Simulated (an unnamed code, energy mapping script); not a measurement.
## FeP: exchange couplings from total energies

Aim: the exchange couplings of FeP from the energies of a few collinear orders, and the ordering temperature that they give.

Calculated with the unnamed code; LDA; plane waves, collinear spin, no spin–orbit coupling.

In doubt: warnings of the run leave room for a lower electronic state (step 2), so energies may not be the lowest and differences between runs may mislead.

## Step 1: Set-up

The structure is orthorhombic, space group Pnma (No. 62). Conventional cell: a = 5.187 Å, b = 3.093 Å, c = 5.793 Å, α = 90.00°, β = 90.00°, γ = 90.00°. Nearest to Fe lie 6 P at 2.26 to 2.35 Å. P has 6 Fe at 2.26 to 2.35 Å nearest. Farther neighbours are not listed.

No correction acts on the open shell here, which makes this the cheap baseline.

## Step 2: Parallel start in cell A (8 atoms)

The parallel order is the zero of energy for this cell and mesh.

The input, input.yaml:

```yaml
crystal:
  lattice:
    - [0.0, -3.093, 0.0]
    - [-5.187, 0.0, 0.0]
    - [0.0, 0.0, -5.793]
  atoms:
    - { symbol: Fe, position: [0.25, 0.005, 0.8], spin: 2.8 }
    - { symbol: Fe, position: [0.75, 0.995, 0.2], spin: 2.8 }
    - { symbol: Fe, position: [0.75, 0.495, 0.3], spin: 2.8 }
    - { symbol: Fe, position: [0.25, 0.505, 0.7], spin: 2.8 }
    - { symbol: P, position: [0.25, 0.19, 0.43] }
    - { symbol: P, position: [0.75, 0.81, 0.57] }
    - { symbol: P, position: [0.75, 0.31, 0.93] }
    - { symbol: P, position: [0.25, 0.69, 0.07] }
magnetization:
  spin_polarized: true
kpoints:
  mp_grid: { grid: [10, 6, 5] }
hamiltonian:
  xc: lda
scf:
  occupations: { method: fermi_dirac, width: 0.1 }
output:
  eigenvalues: true
```

On the command line:

```console
$ dft run input.yaml --threads 4 --pin off --max-ram 14336MiB --backend cpu --events-out ev --progress --plain --runs-dir out
```

Numbers of over 12 decimals in the logs are rounded to 6 here.

Output:

```text
Engine: dft, aarch64-unknown-linux-gnu
Pseudopotentials: kind: paw
Pseudopotential: Fe, paw, valence charge 16, recommended cutoff 420 eV (normal), Fe.paw
Pseudopotential: P, paw, valence charge 5, recommended cutoff 420 eV (normal), P.paw
Functional definition: SPW92
  exchange = slater_x
  correlation = pw_c
Crystal: 8 atoms, lattice volume = 92.939 Å³
Basis set: ecut = 420 eV, 1817 PW (Γ)
Bands: 58, of which v1, the nominal top of the filled ones, is band 42 counted from 1 (41 counted from 0)
Symmetry: 8 space group operations
Space group: Pnma (ITA 62), of the structure as read, at distance tolerance 4.5e-5 Å
Magnetic group: BNS 62.441 (UNI 539), of the structure as read, at distance tolerance 4.5e-5 Å
k-points: 72 of 300
Non-local potential: Fe, projectors of the file, l = 0: 3, l = 1: 2, l = 2: 3, l = 3: 1
Non-local potential: P, projectors of the file, l = 0: 2, l = 1: 2, l = 2: 2
PAW form: soft (Blöchl's): semilocal exchange-correlation on the pseudo side does not see the compensation charge
PAW frozen core: Fe, regenerated for the run's functional, and the local potential with it (the file was generated under x = pbe(κ = 0.804, μ = 0.219515), c = pbe(β = 0.066725))
PAW frozen core: P, regenerated for the run's functional, and the local potential with it (the file was generated under x = pbe(κ = 0.804, μ = 0.219515), c = pbe(β = 0.066725))
PAW one-centre angular grid: Fe, 590 points (default); XC on 64 Gauss nodes
PAW one-centre angular grid: P, 110 points (default); XC on 64 Gauss nodes
Initial density: superposition of atomic densities (chi_scale 0.1, normalization cell)
Starting moments: Σ|m| = 11.2 μB on 4 of 8 sites
Initial wavefunctions: pseudopotential atomic-orbital guess
Functional: x = slater, c = lda
SCF iter   1: F=—  HF=-20589.489550 eV  |F-HF|=—  |Δ(HF+E_count)|=         —  Δρ=2.04e-1 (↑2.04e-1 ↓1.15e-1)  dr2=6.38e0  dr2_m=2.08e1  M=2.476 μB ∫|m|=3.197 μB  β_m=0.30  ethr=3.10e-3  ⟨swp⟩=6.6  Hψ=32739  notcnv=0  defer=59
Mixer restart at iter 1: flushing history
preconditioner: auto → Kerker (q_TF=auto, 2.683 Å⁻¹)  [metal: Δε(μ)=0.004 eV  Ē_g=8.403 eV  σ=0.100 eV  W_gap=0.01  n_scr=38 (ndim 8)  ℏωp=27.8 eV  f_vac=0.000  D(μ)=5.13/eV (n_scr^D=42)]
spin=Collinear: Kerker preconditioning applied to the charge; magnetization (m = ρ↑ − ρ↓) channel mixes plain (no charge-response kernel on spin).
SCF iter   2: F=—  HF=-20585.751374 eV  |F-HF|=—  |Δ(HF+E_count)|=    3.74e0  Δρ=1.17e-1 (↑1.17e-1 ↓1.10e-1)  dr2=9.38e-1  dr2_m=1.08e1  M=2.347 μB ∫|m|=3.042 μB  β_m=0.57  ethr=3.10e-3  ⟨swp⟩=2.2  Hψ=14294  notcnv=0  defer=500
SCF iter   3: F=—  HF=-20590.714824 eV  |F-HF|=—  |Δ(HF+E_count)|=    4.96e0  Δρ=6.14e-2 (↑6.14e-2 ↓2.46e-2)  dr2=1.06e0  dr2_m=1.33e0  M=1.653 μB ∫|m|=2.153 μB  β_m=0.59  ethr=1.12e-3  ⟨swp⟩=3.1  Hψ=17688  notcnv=0  defer=500
SCF iter   4: F=—  HF=-20590.131519 eV  |F-HF|=—  |Δ(HF+E_count)|=   5.83e-1  Δρ=1.70e-2 (↑7.32e-3 ↓1.70e-2)  dr2=7.02e-1  dr2_m=4.11e-2  M=1.317 μB ∫|m|=1.661 μB  β_m=0.74  ethr=1.12e-3  ⟨swp⟩=3.0  Hψ=17251  notcnv=0  defer=729
SCF iter   5: F=—  HF=-20589.899669 eV  |F-HF|=—  |Δ(HF+E_count)|=   2.32e-1  Δρ=1.24e-2 (↑7.99e-3 ↓1.24e-2)  dr2=2.83e-1  dr2_m=5.33e-3  M=1.147 μB ∫|m|=1.357 μB  β_m=0.87  ethr=8.36e-4  ⟨swp⟩=2.6  Hψ=13405  notcnv=0  defer=729
SCF iter   6: F=—  HF=-20589.975215 eV  |F-HF|=—  |Δ(HF+E_count)|=   7.55e-2  Δρ=6.36e-3 (↑5.56e-3 ↓6.36e-3)  dr2=1.05e-1  dr2_m=1.95e-4  M=1.196 μB ∫|m|=1.421 μB  β_m=0.94  ethr=3.37e-4  ⟨swp⟩=2.0  Hψ=10918  notcnv=0  defer=768
SCF iter   7: F=—  HF=-20589.981966 eV  |F-HF|=—  |Δ(HF+E_count)|=   6.75e-3  Δρ=1.47e-3 (↑1.37e-3 ↓1.47e-3)  dr2=6.44e-3  dr2_m=5.28e-6  M=1.223 μB ∫|m|=1.455 μB  β_m=0.97  ethr=1.26e-4  ⟨swp⟩=2.0  Hψ=11570  notcnv=0  defer=770
SCF iter   8: F=—  HF=-20589.982183 eV  |F-HF|=—  |Δ(HF+E_count)|=   2.17e-4  Δρ=1.79e-4 (↑1.24e-4 ↓1.79e-4)  dr2=7.27e-5  dr2_m=9.95e-7  M=1.232 μB ∫|m|=1.466 μB  β_m=0.98  ethr=7.67e-6  ⟨swp⟩=2.1  Hψ=10790  notcnv=0  defer=770
SCF iter   9: F=—  HF=-20589.982197 eV  |F-HF|=—  |Δ(HF+E_count)|=   1.42e-5  Δρ=5.69e-5 (↑5.69e-5 ↓4.59e-5)  dr2=1.01e-5  dr2_m=2.96e-8  M=1.233 μB ∫|m|=1.468 μB  β_m=0.99  ethr=8.66e-8  ⟨swp⟩=2.0  Hψ=14318  notcnv=0  defer=770
SCF iter  10: F=—  HF=-20589.982196 eV  |F-HF|=—  |Δ(HF+E_count)|=   4.27e-7  Δρ=1.87e-5 (↑1.87e-5 ↓8.81e-6)  dr2=6.93e-7  dr2_m=2.43e-8  M=1.233 μB ∫|m|=1.468 μB  β_m=1.00  ethr=1.20e-8  ⟨swp⟩=2.1  Hψ=9644  notcnv=0  defer=770
SCF iter  11: F=—  HF=-20589.982196 eV  |F-HF|=—  |Δ(HF+E_count)|=   7.62e-8  Δρ=6.81e-6 (↑6.81e-6 ↓3.06e-6)  dr2=7.48e-8  dr2_m=3.50e-9  M=1.233 μB ∫|m|=1.468 μB  β_m=0.86  ethr=8.25e-10  ⟨swp⟩=1.6  Hψ=8874  notcnv=0  defer=770
SCF iter  12: F=-20589.982196 eV  HF=-20589.982196 eV  |F-HF|=1.59e-8  |Δ(HF+E_count)|=   1.41e-8  Δρ=2.64e-6 (↑1.78e-6 ↓2.64e-6)  dr2=1.75e-8  dr2_m=2.31e-10  M=1.233 μB ∫|m|=1.468 μB  ethr=8.91e-11  ⟨swp⟩=7.2  Hψ=29693  notcnv=0
SCF 1 converged in 12 iterations: F = -20589.982196 eV  dr2 = 1.75e-8
  greatest PAW one-centre occupation: 1.002 electrons in one spin orbital (limit 2), on the Fe atom at site 3 (counted from 0), in its partial waves of l = 1
WARN: an SCF from antiferromagnetic starting moments (-2.80, -2.80, 2.80, 2.80, 0.00, 0.00, 0.00, 0.00 Bohr magnetons, atom by atom) was not made, by what the run has read of turns of its moments that order reads lower: the deck asks for what bars it, or types moments that do (magnetization.spin_polarized, in the input reference, names some of the keys), or the run goes by scf.lower_state_search: light, the default, which as a rule tries one only behind a close that has lost an order of both signs, or on which an open d or half-filled 4f shell of a PAW file has lost a moment that was set nearer to Hund's than to what is left; [rest of the remark cut]
SCF converged after 12 iterations
Magnetization: 1.2333 μB (42.6167 up, 41.3833 down)
Absolute magnetization: 1.4678 μB (∫|ρ↑−ρ↓|, with the PAW one-centre terms)
Spin contamination: 0.0160 ħ² per cell (⟨S²⟩ above its minimum at these occupations)
Per-site moments (μB) at R_I (Å): [(0.323718, 0.933024), (0.323718, 0.933024), (0.323718, 0.933024), (0.323718, 0.933024), (-0.015345, 0.933024), (-0.015345, 0.933024), (-0.015345, 0.933024), (-0.015345, 0.933024)]
Free energy (F): -20589.982196 eV
Harris-Foulkes:  -20589.982196 eV  (|F-HF|=1.59e-8)
Internal energy: -20589.792078 eV  (E = F + TS)
E sigma→0 (E₀):  -20589.887137 eV
Entropy (-TS):   -0.190118 eV (-23.765 meV/atom)
Fermi energy:    15.913946 eV
--- Per-component energies (eV) ---
  E_band       = -835.762196
  E_kinetic    = 1724.321498
  E_local      = -10589.008339  (includes V_loc(G=0)·N_el)
  E_nonlocal   = 1010.854026
  E_hartree    = 4551.987656
  E_xc         = -727.360874
  E_vxc        = -868.510783  (∫ρ·V_xc dr)
  E_paw        = -7375.936952  (= ΣΔE_a)
  E_vpaw       = -1217.414041  (= ΣTr[D̂ρ^β])
  E_aug_tail   = 0.003380  (compensation charges beyond the density's cutoff)
  E_ewald      = -9186.728022
  E_core_change = 2.075549  (= ΣΔE_core)
  E_smearing   = -0.190118  (= −TS)
  E_closure    = 0.000000  (closes the sum)
  Σ components = -20589.982196   (vs F -20589.982196, Δ=0.00e0)
--- Band table (eV; the first three rows and the last of 144) ---
  k-point 0 ↑: bands = [... 38 lower, 14.9584, 15.1970, 15.2020, 15.5542, 15.6202, 16.2147, 17.3807, 17.4575, ... 12 higher]
  k-point 1 ↑: bands = [... 38 lower, 14.7296, 15.1936, 15.4329, 15.4587, 16.0106, 16.3073, 17.2761, 17.5714, ... 12 higher]
  k-point 2 ↑: bands = [... 38 lower, 14.8347, 15.1406, 15.2798, 15.3787, 16.5590, 16.9041, 16.9123, 17.7774, ... 12 higher]
  k-point 71 ↓: bands = [... 38 lower, 15.3426, 15.3426, 16.0654, 16.0654, 16.0654, 16.0654, 17.9989, 17.9989, ... 12 higher]
```

The job ended after 19 s (4 threads of Arm Neoverse V2, shared host; peak memory 0.8 GiB).

Spin moment in the sphere by atom:

```
atom  spin moment in the sphere (μB)
 Fe1                           0.324
 Fe2                           0.324
 Fe3                           0.324
 Fe4                           0.324
  P5                          -0.015
  P6                          -0.015
  P7                          -0.015
  P8                          -0.015
```

The run ends ferromagnetic.

## Step 3: Order 2: compensated +−+−, cell A of 8 atoms

This order reverses 2 of the 2 neighbours at 2.66 Å, 2 of the 2 neighbours at 2.79 Å and 0 of the 4 neighbours at 4.15 Å, counted for an average magnetic atom.

input.yaml, the sections that differ from step 2:

```yaml
crystal:
  lattice:
    - [0.0, -3.093, 0.0]
    - [-5.187, 0.0, 0.0]
    - [0.0, 0.0, -5.793]
  atoms:
    - { symbol: Fe, position: [0.25, 0.005, 0.8], spin: 2.8 }
    - { symbol: Fe, position: [0.75, 0.995, 0.2], spin: -2.8 }
    - { symbol: Fe, position: [0.75, 0.495, 0.3], spin: 2.8 }
    - { symbol: Fe, position: [0.25, 0.505, 0.7], spin: -2.8 }
    - { symbol: P, position: [0.25, 0.19, 0.43] }
    - { symbol: P, position: [0.75, 0.81, 0.57] }
    - { symbol: P, position: [0.75, 0.31, 0.93] }
    - { symbol: P, position: [0.25, 0.69, 0.07] }
# magnetization, kpoints, hamiltonian, scf, output: as in step 2
```

Output:

```text
[...]
Crystal: 8 atoms, lattice volume = 92.939 Å³
Basis set: ecut = 420 eV, 1817 PW (Γ)
Bands: 58, of which v1, the nominal top of the filled ones, is band 42 counted from 1 (41 counted from 0)
Symmetry: 4 space group operations
[...]
k-points: 72 of 300 (time reversal used)
[...]
Starting moments: Σ|m| = 11.2 μB on 4 of 8 sites
Starting magnetic order: antiferromagnet; an inversion exchanges its spin sublattices: spin-degenerate at every k-point
[...]
SCF iter   1: F=—  HF=-20588.800632 eV  |F-HF|=—  |Δ(HF+E_count)|=         —  Δρ=1.41e-1 (↑1.41e-1 ↓1.41e-1)  dr2=6.25e0  dr2_m=1.46e1  M=0.000 μB ∫|m|=4.281 μB  β_m=0.30  ethr=3.10e-3  ⟨swp⟩=5.6  Hψ=31938  notcnv=0  defer=280
[...]
SCF iter  14: F=-20590.001506 eV  HF=-20590.001506 eV  |F-HF|=3.07e-9  |Δ(HF+E_count)|=  5.46e-10  Δρ=9.42e-7 (↑8.95e-7 ↓9.42e-7)  dr2=3.14e-9  dr2_m=2.05e-12  M=-0.000 μB ∫|m|=2.248 μB  ethr=3.03e-11  ⟨swp⟩=7.4  Hψ=29261  notcnv=0
SCF 1 converged in 14 iterations: F = -20590.001506 eV  dr2 = 3.14e-9
[...]
SCF converged after 14 iterations
Magnetization: -0.0000 μB (42.0000 up, 42.0000 down)
Absolute magnetization: 2.2477 μB (∫|ρ↑−ρ↓|, with the PAW one-centre terms)
[...]
Per-site moments (μB) at R_I (Å): [(0.509678, 0.933024), (-0.509681, 0.933024), (0.509678, 0.933024), (-0.509681, 0.933024), (0.000218242, 0.933024), (-0.00021797, 0.933024), (0.000218242, 0.933024), (-0.00021797, 0.933024)]
Free energy (F): -20590.001506 eV
[...]
Internal energy: -20589.850538 eV  (E = F + TS)
E sigma→0 (E₀):  -20589.926022 eV
Entropy (-TS):   -0.150967 eV (-18.871 meV/atom)
Fermi energy:    15.910455 eV
[...]
--- Band table (eV; the first three rows and the last of 144) ---
  k-point 0 ↑: bands = [... 38 lower, 14.9902, 15.3180, 15.3302, 15.7042, 15.7549, 16.3709, 17.5151, 17.5840, ... 12 higher]
  k-point 1 ↑: bands = [... 38 lower, 14.8453, 15.3268, 15.5487, 15.6063, 16.1141, 16.4659, 17.4118, 17.6831, ... 12 higher]
  k-point 2 ↑: bands = [... 38 lower, 15.0231, 15.3147, 15.4090, 15.5039, 16.7189, 16.9864, 17.0637, 17.8458, ... 12 higher]
  k-point 71 ↓: bands = [... 38 lower, 15.2602, 15.2602, 15.4887, 15.4887, 16.1507, 16.1507, 17.8641, 17.8641, ... 12 higher]
```

The job ended after 33 s (4 threads; peak memory 0.8 GiB; 2.2 min of CPU time).

Spin moment in the sphere by atom:

```
atom  spin moment in the sphere (μB)
 Fe1                           0.510
 Fe2                          -0.510
 Fe3                           0.510
 Fe4                          -0.510
  P5                           0.000
  P6                           0.000
  P7                           0.000
  P8                           0.000
```

The run ends antiferromagnetic, 9.72 meV a magnetic atom below the parallel order of its cell (energies taken at zero occupation width, not the printed F).

## Step 4: Compensated +−−+ start in cell A (8 atoms)

This order reverses 0 of the 2 neighbours at 2.66 Å, 2 of the 2 neighbours at 2.79 Å and 4 of the 4 neighbours at 4.15 Å, counted for an average magnetic atom.

input.yaml, the sections that differ from step 3:

```yaml
crystal:
  lattice:
    - [0.0, -3.093, 0.0]
    - [-5.187, 0.0, 0.0]
    - [0.0, 0.0, -5.793]
  atoms:
    - { symbol: Fe, position: [0.25, 0.005, 0.8], spin: 2.8 }
    - { symbol: Fe, position: [0.75, 0.995, 0.2], spin: -2.8 }
    - { symbol: Fe, position: [0.75, 0.495, 0.3], spin: -2.8 }
    - { symbol: Fe, position: [0.25, 0.505, 0.7], spin: 2.8 }
    - { symbol: P, position: [0.25, 0.19, 0.43] }
    - { symbol: P, position: [0.75, 0.81, 0.57] }
    - { symbol: P, position: [0.75, 0.31, 0.93] }
    - { symbol: P, position: [0.25, 0.69, 0.07] }
# magnetization, kpoints, hamiltonian, scf, output: as in step 3
```

Output:

```text
[...]
Crystal: 8 atoms, lattice volume = 92.939 Å³
Basis set: ecut = 420 eV, 1817 PW (Γ)
Bands: 58, of which v1, the nominal top of the filled ones, is band 42 counted from 1 (41 counted from 0)
Symmetry: 4 space group operations
[...]
k-points: 72 of 300 (time reversal used)
[...]
Starting moments: Σ|m| = 11.2 μB on 4 of 8 sites
[...]
k-point 0 ↑: bands = [... 38 lower, 15.0778, 15.2616, 15.3382, 15.7279, 15.7849, 16.3282, 17.5449, 17.5671, ... 12 higher]
  k-point 1 ↑: bands = [... 38 lower, 14.8671, 15.2405, 15.6176, 15.6333, 16.1082, 16.4242, 17.4369, 17.6744, ... 12 higher]
  k-point 2 ↑: bands = [... 38 lower, 14.9375, 15.2877, 15.3637, 15.6101, 16.6585, 16.9827, 17.1095, 17.8449, ... 12 higher]
  k-point 71 ↓: bands = [... 38 lower, 15.2993, 15.2993, 15.4948, 15.4948, 16.1364, 16.1364, 17.9044, 17.9044, ... 12 higher]
[key lines of the parts left out:]
SCF converged after 15 iterations
Magnetization: -0.0000 μB (42.0000 up, 42.0000 down)
Free energy (F): -20589.998403 eV
Fermi energy:    15.906735 eV
```

It took 35 s on 4 threads; peak memory 0.8 GiB; 2.3 min of CPU time.

The run ends antiferromagnetic, 8.52 meV a magnetic atom below the parallel order of its cell (energies taken at zero occupation width, not the printed F).

## Step 5: Compensated ++−− start in cell A (8 atoms)

This order reverses 2 of the 2 neighbours at 2.66 Å, 0 of the 2 neighbours at 2.79 Å and 4 of the 4 neighbours at 4.15 Å, counted for an average magnetic atom.

input.yaml, the sections that differ from step 4:

```yaml
crystal:
  lattice:
    - [0.0, -3.093, 0.0]
    - [-5.187, 0.0, 0.0]
    - [0.0, 0.0, -5.793]
  atoms:
    - { symbol: Fe, position: [0.25, 0.005, 0.8], spin: 2.8 }
    - { symbol: Fe, position: [0.75, 0.995, 0.2], spin: 2.8 }
    - { symbol: Fe, position: [0.75, 0.495, 0.3], spin: -2.8 }
    - { symbol: Fe, position: [0.25, 0.505, 0.7], spin: -2.8 }
    - { symbol: P, position: [0.25, 0.19, 0.43] }
    - { symbol: P, position: [0.75, 0.81, 0.57] }
    - { symbol: P, position: [0.75, 0.31, 0.93] }
    - { symbol: P, position: [0.25, 0.69, 0.07] }
# magnetization, kpoints, hamiltonian, scf, output: as in step 4
```

Output:

```text
[...]
Crystal: 8 atoms, lattice volume = 92.939 Å³
Basis set: ecut = 420 eV, 1817 PW (Γ)
Bands: 58, of which v1, the nominal top of the filled ones, is band 42 counted from 1 (41 counted from 0)
Symmetry: 4 space group operations
[...]
k-points: 96 of 300
[...]
Starting moments: Σ|m| = 11.2 μB on 4 of 8 sites
[...]
k-point 0 ↑: bands = [... 38 lower, 15.0051, 15.1786, 15.4744, 15.6902, 15.7824, 16.3615, 17.4850, 17.6043, ... 12 higher]
  k-point 1 ↑: bands = [... 38 lower, 14.8514, 15.2944, 15.5869, 15.6308, 16.1049, 16.4555, 17.4027, 17.6867, ... 12 higher]
  k-point 2 ↑: bands = [... 38 lower, 14.9634, 15.3503, 15.3680, 15.5487, 16.7020, 16.9715, 17.0628, 17.8513, ... 12 higher]
  k-point 95 ↓: bands = [... 38 lower, 15.2429, 15.2429, 15.5052, 15.5052, 16.1250, 16.1250, 17.8790, 17.8790, ... 12 higher]
[key lines of the parts left out:]
SCF converged after 14 iterations
Magnetization: 0.0000 μB (42.0000 up, 42.0000 down)
Free energy (F): -20589.998243 eV
Fermi energy:    15.925843 eV
```

The job ended after 29 s (4 threads; peak memory 0.97 GiB).

The run ends antiferromagnetic, 7.18 meV a magnetic atom below the parallel order of its cell (energies taken at zero occupation width, not the printed F).

## Step 6: Run 5 (uncompensated +++−; cell A, 8 atoms)

This order reverses 1 of the 2 neighbours at 2.66 Å, 1 of the 2 neighbours at 2.79 Å and 2 of the 4 neighbours at 4.15 Å, counted for an average magnetic atom.

input.yaml, as its differences from that of step 5:

```diff
@@ -8,3 +8,3 @@
     - { symbol: Fe, position: [0.75, 0.995, 0.2], spin: 2.8 }
-    - { symbol: Fe, position: [0.75, 0.495, 0.3], spin: -2.8 }
+    - { symbol: Fe, position: [0.75, 0.495, 0.3], spin: 2.8 }
     - { symbol: Fe, position: [0.25, 0.505, 0.7], spin: -2.8 }
```

Output:

```text
[...]
Crystal: 8 atoms, lattice volume = 92.939 Å³
Basis set: ecut = 420 eV, 1817 PW (Γ)
Bands: 58, of which v1, the nominal top of the filled ones, is band 42 counted from 1 (41 counted from 0)
Symmetry: 2 space group operations
[...]
k-points: 96 of 300 (time reversal used)
[...]
Starting moments: Σ|m| = 11.2 μB on 4 of 8 sites
[...]
k-point 0 ↑: bands = [... 38 lower, 14.9905, 15.1813, 15.3174, 15.6398, 15.6963, 16.2801, 17.4417, 17.5246, ... 12 higher]
  k-point 1 ↑: bands = [... 38 lower, 14.7891, 15.2275, 15.5126, 15.5422, 16.0588, 16.3732, 17.3442, 17.6259, ... 12 higher]
  k-point 2 ↑: bands = [... 38 lower, 14.8883, 15.2552, 15.2898, 15.4852, 16.6169, 16.9384, 16.9978, 17.8111, ... 12 higher]
  k-point 95 ↓: bands = [... 38 lower, 15.3101, 15.3417, 15.4875, 16.0945, 16.1055, 16.1230, 17.9064, 17.9611, ... 12 higher]
[key lines of the parts left out:]
SCF converged after 17 iterations
Magnetization: 0.6649 μB (42.3325 up, 41.6675 down)
Free energy (F): -20589.994730 eV
Fermi energy:    15.915080 eV
```

The job ended after 53 s (4 threads; peak memory 0.93 GiB; 3.5 min of CPU time).

The run ends ferrimagnetic, 6.19 meV a magnetic atom below the parallel order of its cell (energies taken at zero occupation width, not the printed F).

[end of part 1 of 2]

[Logs and program files are shortened in this print: banners, set-up blocks, solver, clock and traceback lines can be left out without a mark of their own.]

[Logs are printed without paths, hosts, clocks, repeated set-up lines and the standing remarks that a program may print on its own settings, such as how far it seeks lower states.]

[Hosts, paths, dates, database ids (printed as entryN), source tags and the programs' standing remarks are cut or masked in the printed files.]

[Where a cell is said to come from a database of computed structures, the database is the Materials Project.]
